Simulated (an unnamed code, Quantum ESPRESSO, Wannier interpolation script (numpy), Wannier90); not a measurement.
# HgPd: intrinsic spin Hall effect, part 2 of 2

How well does HgPd turn a charge current into a spin current?

Quantum ESPRESSO and Wannier90; PBE, plane waves, spinors with spin–orbit coupling; Wannier interpolation.

So far. Step 2 (Self-consistent run): The run, held to time reversal, converged; its Fermi energy lies at 19.92 eV on this program's zero.

In doubt: a PseudoDojo file used here is known to give poor structures and forces, which bears on pressures, cells, forces and phonons.

### 7. Check of the interpolation

Level of this step: PBE plane-wave DFT on spinors with spin-orbit coupling, PseudoDojo norm-conserving fully relativistic potentials; Wannier interpolation (Wannier90).

Before any sum the model is held against the path.

File w.win:

```
(the same file with)
geninterp = true
```

Started as:

```bash
$ OMP_NUM_THREADS=1 postw90.x w > geninterp.out
```

What it wrote:

```text
[excerpt: banners, tables of k-points and intermediate centres left out]
                                    SYSTEM
                                    ------
                              Lattice Vectors (Ang)
                    a_1     3.026000   0.000000   0.000000
                    a_2     0.000000   3.026000   0.000000
                    a_3     0.000000   0.000000   3.702000
                   Unit Cell Volume:      33.89801  (Ang^3)
                        Reciprocal-Space Vectors (Ang^-1)
                    b_1     2.076400   0.000000   0.000000
                    b_2     0.000000   2.076400   0.000000
                    b_3     0.000000   0.000000   1.697241
 *----------------------------------------------------------------------------*
 |   Site       Fractional Coordinate          Cartesian Coordinate (Ang)     |
 +----------------------------------------------------------------------------+
 | hg   1   0.00000   0.00000   0.00000   |    0.00000   0.00000   0.00000    |
 | pd   1   0.50000   0.50000   0.50000   |    1.51300   1.51300   1.85100    |
 *----------------------------------------------------------------------------*
 *-------------------------------- POSTW90 -----------------------------------*
 |  Number of Wannier Functions               :                36             |
 |  Number of electrons per state             :                 1             |
 |  Scissor shift applied to conduction bands :             0.000             |
 |  Number of valence bands                   :       not defined             |
 |  Fermi energy (eV)                         :             0.000             |
 |  Output verbosity (1=low, 5=high)          :                 1             |
 |  Timing Level (1=low, 5=high)              :                 1             |
[... cut ...]
 *----------------------------------------------------------------------------*
 *----------------------------------------------------------------------------*
 *------------------------Generic Band Interpolation--------------------------*
 |  Compute Properties at given k-points      :                 T             |
 |  Calculate band gradients                  :                 F             |
 |  Write data into a single file             :                 T             |
 *----------------------------------------------------------------------------*
 *---------------------------------- K-MESH ----------------------------------*
 +----------------------------------------------------------------------------+
 |                    Distance to Nearest-Neighbour Shells                    |
 |                    ------------------------------------                    |
 |          Shell             Distance (Ang^-1)          Multiplicity         |
 |          -----             -----------------          ------------         |
 +----------------------------------------------------------------------------+
 | The b-vectors are chosen automatically                                     |
 | The following shells are used:                       1,  2                 |
 +----------------------------------------------------------------------------+
 |                        Shell   # Nearest-Neighbours                        |
 |                        -----   --------------------                        |
 |                          1               4                                 |
 |                          2               2                                 |
 +----------------------------------------------------------------------------+
 | Completeness relation is fully satisfied [Eq. (B1), PRB 56, 12847 (1997)]  |
 +----------------------------------------------------------------------------+
 |                  b_k Vectors (Ang^-1) and Weights (Ang^2)                  |
 |                  ----------------------------------------                  |
 |            No.         b_k(x)      b_k(y)      b_k(z)        w_b           |
 |            ---        --------------------------------     --------        |
 +----------------------------------------------------------------------------+
 |                           b_k Directions (Ang^-1)                          |
 |                           -----------------------                          |
 |            No.           x           y           z                         |
 |            ---        --------------------------------                     |
 +----------------------------------------------------------------------------+
 Reading restart information from file w.chk :
 written on   at 19:35:24 ... done
 *---------------------------------------------------------------------------*
 |                      Generic Band Interpolation routines                  |
 *---------------------------------------------------------------------------*
 |                                All done.                                  |
 *---------------------------------------------------------------------------*
 *===========================================================================*
 *===========================================================================*
 All done: postw90 exiting
```

Wannier model against the run's bands. Electronic bands along the path, in eV, zero at the Fermi level; # counts the bands kept:

| point | #9 | #10 | #11 | #12 | #13 | #14 | #15 | #16 |
| --- | --- | --- | --- | --- | --- | --- | --- | --- |
| Γ | -1.80 | -1.80 | -1.71 | -1.71 | -1.37 | -1.37 | 2.32 | 2.32 |
| halfway | -2.70 | -2.70 | -2.17 | -2.17 | -1.84 | -1.84 | 3.07 | 3.07 |
| X | -3.58 | -3.58 | -2.65 | -2.65 | -2.11 | -2.11 | 0.11 | 0.11 |
| halfway | -2.61 | -2.61 | -1.96 | -1.96 | -1.58 | -1.58 | 0.18 | 0.18 |
| M | -1.72 | -1.72 | -1.00 | -1.00 | -0.63 | -0.63 | 0.18 | 0.18 |
| halfway | -2.62 | -2.62 | -2.42 | -2.42 | -1.77 | -1.77 | 4.00 | 4.00 |
| Γ | -1.80 | -1.80 | -1.71 | -1.71 | -1.37 | -1.37 | 2.32 | 2.32 |
| halfway | -2.31 | -2.31 | -2.05 | -2.05 | -1.59 | -1.59 | -0.56 | -0.56 |
| Z | -2.79 | -2.79 | -2.45 | -2.45 | -1.94 | -1.94 | -1.71 | -1.71 |
| halfway | -2.26 | -2.26 | -2.05 | -2.05 | -1.75 | -1.75 | -1.49 | -1.49 |
| R | -1.76 | -1.76 | -1.71 | -1.71 | -1.44 | -1.44 | -0.89 | -0.89 |

The same for DFT:

| point | #9 | #10 | #11 | #12 | #13 | #14 | #15 | #16 |
| --- | --- | --- | --- | --- | --- | --- | --- | --- |
| Γ | -1.80 | -1.80 | -1.71 | -1.71 | -1.37 | -1.37 | 2.32 | 2.32 |
| X | -3.65 | -3.65 | -2.65 | -2.65 | -2.11 | -2.11 | 0.07 | 0.07 |
| M | -1.72 | -1.72 | -0.99 | -0.99 | -0.68 | -0.68 | 0.09 | 0.09 |
| Γ | -1.80 | -1.80 | -1.71 | -1.71 | -1.37 | -1.37 | 2.32 | 2.32 |
| Z | -2.79 | -2.79 | -2.45 | -2.45 | -1.94 | -1.94 | -1.71 | -1.71 |
| R | -1.82 | -1.82 | -1.71 | -1.71 | -1.45 | -1.45 | -0.93 | -0.93 |

This step gave:

```
miss along the path near the Fermi energy, r.m.s.  : 0.0357 eV
miss along the path near the Fermi energy, largest : 0.0833 eV
```

### 8. Interpolation on dense meshes

Now the model is summed over the zone. Several meshes show the convergence; the finer ones use the symmetry of the state to skip equivalent points.

A script takes Wannier90's subspace and gauge as they are, with no iterations of its own, and reads the exact spin matrices. Pairs of states closer than 0.02 eV are damped in the spin and orbital sums (the key broadening serves the optics alone). Meshes are rounded to multiples of the Wannier mesh, and the results are averaged over the point group, which imposes its zeros and equalities. 

File berry.in:

```
seed = w
model = wannier90
reduce_mesh = true
fermi_energy = 19.91746
temperature = 300
threads = 2
electrons = 22
meshes = 20 20 16  45 45 36  70 70 56
outer_window = 9.85 57.63
frozen_window = 9.85 22.92
broadening = 0.1
```

Started as:

```bash
$ python berry.py berry.in
```

What it wrote:

```text
Wannier interpolation of Berry-phase quantities

 bands 74, functions 36, k-points 100 (5 5 4), neighbours 6
 states in the outer window: 64 to 72; frozen: 22 to 26
 subspace: Omega_I = 26.8230 A^2 [...]; least singular value of the projections 1.93e-01; [...]; share on the trial orbitals 0.9939
 total spread 46.3402 A^2
   n      centre (A)                     spread (A^2)
   1    0.0000    0.0000    0.0000     1.7666
   2    0.0000    0.0000    0.0000     1.7666
   3    0.0000    0.0000    0.0000     1.9933
   4    0.0000    0.0000    0.0000     1.9933
   5    0.0000    0.0000    0.0000     1.8830
   6    0.0000    0.0000    0.0000     1.8830
[...]
sums are averaged over 32 operations of the point group (16 with time reversal)
 Fermi level of the model for 22 electrons at 300 K: 19.7721 eV (-145 meV from the typed one)
 model ready after 8 s

 anomalous Hall conductivity at the Fermi level (S/cm)
   mesh            T = 0: yz          zx          xy    |  T: yz          zx          xy       seconds   points summed
   20   20   16          0.0         0.0         0.0  |         0.0         0.0         0.0       8.2      6400
   45   45   36          0.0         0.0         0.0  |         0.0         0.0         0.0       9.0      7500
   70   70   56          0.0         0.0         0.0  |         0.0         0.0         0.0      33.6     28800
 mesh 20 20 16: spin Hall z:xy x:yz y:zx     360.2     269.2     275.3; orbital    -555.9    -746.0      98.2; Nernst   0.000   0.000   0.000
 mesh 45 45 36: spin Hall z:xy x:yz y:zx     361.1     257.2     261.2; orbital    -558.1    -745.7      94.8; Nernst   0.000   0.000   0.000
 mesh 70 70 56: spin Hall z:xy x:yz y:zx     359.9     258.4     262.8; orbital    -558.0    -744.8      96.1; Nernst   0.000   0.000   0.000
 largest part removed by the averaging on the shifted mesh 20 20 16 (noise of model and mesh): ahc 0, shc 15, ohc 24

 at the Fermi level, T = 300 K: states below 22.001, density of states 0.501 /eV a cell
[...]
plasma energies xx yy zz (eV):    5.809    5.809    7.884
[...]
spin Hall conductivity ((hbar/e) S/cm); rows current, columns field
   x         0.0        0.0        0.0
             0.0        0.0      258.4
             0.0     -262.8        0.0
   y         0.0        0.0     -258.4
             0.0        0.0        0.0
           262.8        0.0        0.0
   z         0.0      359.9        0.0
          -359.9        0.0        0.0
             0.0        0.0        0.0
 orbital (atom-centred) Hall conductivity ((hbar/e) S/cm); rows current, columns field
   x         0.0        0.0        0.0
             0.0        0.0     -744.8
             0.0      -96.1        0.0
   y         0.0        0.0      744.8
             0.0        0.0        0.0
            96.1        0.0        0.0
   z         0.0     -558.0        0.0
           558.0        0.0        0.0
             0.0        0.0        0.0
[...]
done after 58 s
```

It took 59 s on 2 threads; peak memory 0.45 GiB; 1.9 min of CPU time.

Counting electrons on the dense mesh moves the Fermi energy by -145 meV from the typed one; the mesh and smearing of the self-consistent run and the miss of the model all enter. All sums of the script use the moved value.

The model follows the run's bands within 1.5 eV of the Fermi energy to 36 meV r.m.s. and 83 meV at worst, inside the 50 and 400 meV that were set as limits.

On the meshes from coarse to fine the spin Hall component z:xy at 300 K reads 360, 361 and 360 (hbar/e) S/cm. The last step changes it by under 1 %, so at the Fermi energy the sum has settled for this model.

T = 300 K, mesh [70, 70, 56]. Table of spin Hall conductivity by shift of the Fermi energy, zero at the neutral filling; values in (hbar/e) S/cm:

| shift of the Fermi energy (eV) | z:xy | x:yz | y:zx |
| --- | --- | --- | --- |
| -1.50 | 534 | 1075 | 1141 |
| -1.40 | 480 | 819 | 904 |
| -1.35 | 427 | 726 | 808 |
| -1.25 | 338 | 589 | 656 |
| -1.20 | 305 | 543 | 603 |
| -1.10 | 262 | 484 | 537 |
| -1.00 | 236 | 446 | 496 |
| -0.95 | 227 | 431 | 482 |
| -0.85 | 213 | 408 | 458 |
| -0.75 | 210 | 388 | 434 |
| -0.70 | 213 | 375 | 418 |
| -0.60 | 226 | 350 | 385 |
| -0.55 | 235 | 339 | 371 |
| -0.45 | 264 | 321 | 345 |
| -0.35 | 293 | 305 | 323 |
| -0.30 | 304 | 298 | 313 |
| -0.20 | 324 | 284 | 295 |
| -0.10 | 343 | 270 | 278 |
| -0.05 | 351 | 264 | 270 |
| 0.00 | 360 | 258 | 263 |
| 0.05 | 368 | 252 | 255 |
| 0.10 | 377 | 247 | 248 |
| 0.20 | 392 | 235 | 233 |
| 0.30 | 390 | 222 | 219 |
| 0.35 | 374 | 216 | 212 |
| 0.45 | 339 | 203 | 200 |
| 0.55 | 310 | 190 | 187 |
| 0.60 | 298 | 184 | 181 |
| 0.70 | 277 | 173 | 169 |
| 0.75 | 268 | 167 | 164 |
| 0.85 | 252 | 157 | 153 |
| 0.95 | 238 | 145 | 142 |
| 1.00 | 233 | 140 | 138 |
| 1.10 | 223 | 131 | 128 |
| 1.20 | 216 | 120 | 118 |
| 1.25 | 213 | 116 | 114 |
| 1.35 | 208 | 106 | 104 |
| 1.40 | 208 | 101 | 99.6 |
| 1.50 | 209 | 90.8 | 91.3 |

### 9. Spin Hall conductivity by postw90

postw90 gives one component by its own formula, as a check of size and sign.

File w.win:

```
(the same file with)
berry = true
berry_task = shc
shc_method = qiao
berry_kmesh = 15 15 12
shc_alpha = 3
shc_beta = 1
shc_gamma = 2
kubo_adpt_smr = false
kubo_smr_fixed_en_width = 0.02
fermi_energy_min = 18.9175
fermi_energy_max = 20.9175
fermi_energy_step = 0.1
```

Started as:

```bash
$ OMP_NUM_THREADS=1 mpirun -n 2 postw90.x w > shc.out
```

What it wrote:

```text
[excerpt: banners, tables of k-points and intermediate centres left out]
                                    SYSTEM
                                    ------
                              Lattice Vectors (Ang)
                    a_1     3.026000   0.000000   0.000000
                    a_2     0.000000   3.026000   0.000000
                    a_3     0.000000   0.000000   3.702000
                   Unit Cell Volume:      33.89801  (Ang^3)
                        Reciprocal-Space Vectors (Ang^-1)
                    b_1     2.076400   0.000000   0.000000
                    b_2     0.000000   2.076400   0.000000
                    b_3     0.000000   0.000000   1.697241
 *----------------------------------------------------------------------------*
 |   Site       Fractional Coordinate          Cartesian Coordinate (Ang)     |
 +----------------------------------------------------------------------------+
 | hg   1   0.00000   0.00000   0.00000   |    0.00000   0.00000   0.00000    |
 | pd   1   0.50000   0.50000   0.50000   |    1.51300   1.51300   1.85100    |
 *----------------------------------------------------------------------------*
 *-------------------------------- POSTW90 -----------------------------------*
 |  Number of Wannier Functions               :                36             |
 |  Number of electrons per state             :                 1             |
 |  Scissor shift applied to conduction bands :             0.000             |
 |  Number of valence bands                   :       not defined             |
 |  Fermi energy     :      21 steps from   18.918 to   20.918 eV             |
 |  Output verbosity (1=low, 5=high)          :                 1             |
 |  Timing Level (1=low, 5=high)              :                 1             |
[... cut ...]
 +----------------------------------------------------------------------------+
 | Completeness relation is fully satisfied [Eq. (B1), PRB 56, 12847 (1997)]  |
 +----------------------------------------------------------------------------+
 |                  b_k Vectors (Ang^-1) and Weights (Ang^2)                  |
 |                  ----------------------------------------                  |
 |            No.         b_k(x)      b_k(y)      b_k(z)        w_b           |
 |            ---        --------------------------------     --------        |
 +----------------------------------------------------------------------------+
 |                           b_k Directions (Ang^-1)                          |
 |                           -----------------------                          |
 |            No.           x           y           z                         |
 |            ---        --------------------------------                     |
 +----------------------------------------------------------------------------+
 Reading restart information from file w.chk :
 written on   at 19:35:24 ... done
 Reading overlaps from w.mmn in get_AA_R
 Reading spin matrices from w.spn in get_SS_R : Created
 Reading spin matrices from w.spn in get_SHC_R : Created
 Reading overlaps from w.mmn in get_SHC_R
 Properties calculated in module  b e r r y
   * Spin Hall Conductivity
     Qiao's SHC (Phys.Rev.B 98.214402)
     Fermi energy scan
 Calculation started
   k-points       wall      diff
 Interpolation grid: 15 15 12
 Using fixed smearing
       fixed smearing width    0.020 eV
 Output data files related to Spin Hall conductivity:
   * w-shc-fermiscan.dat
 All done: postw90 exiting
```

T = 0 K, mesh [15, 15, 12]. The spin Hall conductivity, y:zx by shift of the Fermi energy, zero at the Fermi energy typed for the model:

| shift of the Fermi energy (eV) | spin Hall conductivity, y:zx ((hbar/e) S/cm) |
| --- | --- |
| -1.000 | 432 |
| -0.900 | 382 |
| -0.800 | 351 |
| -0.700 | 345 |
| -0.600 | 294 |
| -0.500 | 280 |
| -0.400 | 265 |
| -0.300 | 235 |
| -0.200 | 198 |
| -0.100 | 191 |
| 0.000 | 184 |
| 0.100 | 180 |
| 0.200 | 174 |
| 0.300 | 166 |
| 0.400 | 137 |
| 0.500 | 92.8 |
| 0.600 | 89.3 |
| 0.700 | 80.6 |
| 0.800 | 96.6 |
| 0.900 | 93.4 |
| 1.000 | 74.7 |

The scan is centred on the Fermi energy typed for the model. At zero temperature and on this coarse mesh it is a rough check: at zero shift it gives 184, and the dense sum at 300 K gave 263 for this component, at a Fermi energy moved by -145 meV.

### 10. Size in conductance quanta

The volume an atom is 16.95 Å³, and its cube root, d = 2.57 Å, serves as a length scale. One conductance quantum over that length gives (e²/h)/d = 3.874×10⁻⁵ S / 2.57×10⁻⁸ cm = 1507 S/cm. The computed 360 (ħ/e) × S/cm is 0.24 of that. For a sample with a resistivity of 50 μΩ cm (σ = 2×10⁴ S/cm, a value assumed for the example) the spin Hall angle, θ = (2e/ħ) σ_s/σ, would be 2 × 360/20000 = 3.6 %; authors who leave out the factor 2 quote half of that.

### 11. Outcome

| Item | Value |
| --- | --- |
| spin Hall conductivity z:xy (spin:current,field) at 300 K | 360 (hbar/e) S/cm |
| orbital Hall conductivity z:xy at 300 K, atom-centred L of all projected shells | -558 (hbar/e) S/cm |
| Wannier functions | 36, miss along the path 36 meV r.m.s. near the Fermi energy |

**Reading.** The spin Hall conductivity z:xy is 360 (hbar/e) S/cm. Within ±1.0 eV this spin Hall component is largest in size, about 396, with the Fermi energy shifted by 0.25 eV; away from zero shift the mesh wasn't checked. Only the intrinsic part is computed; wherever there are carriers, scattering adds side-jump and skew parts of either sign.

[Logs and program files are shortened in this print: banners, set-up blocks, solver, clock and traceback lines can be left out without a mark of their own.]

[Logs are printed without paths, hosts, clocks, repeated set-up lines and the standing remarks that a program may print on its own settings, such as how far it seeks lower states.]

[Hosts, paths, dates, database ids (printed as entryN), source tags and the programs' standing remarks are cut or masked in the printed files.]

[Where a cell is said to come from a database of computed structures, the database is the Materials Project.]

[Lattice constants of own cells that a recipe calls measured were typed without a cited source.]

[This study's Quantum ESPRESSO runs used version 7.5.]
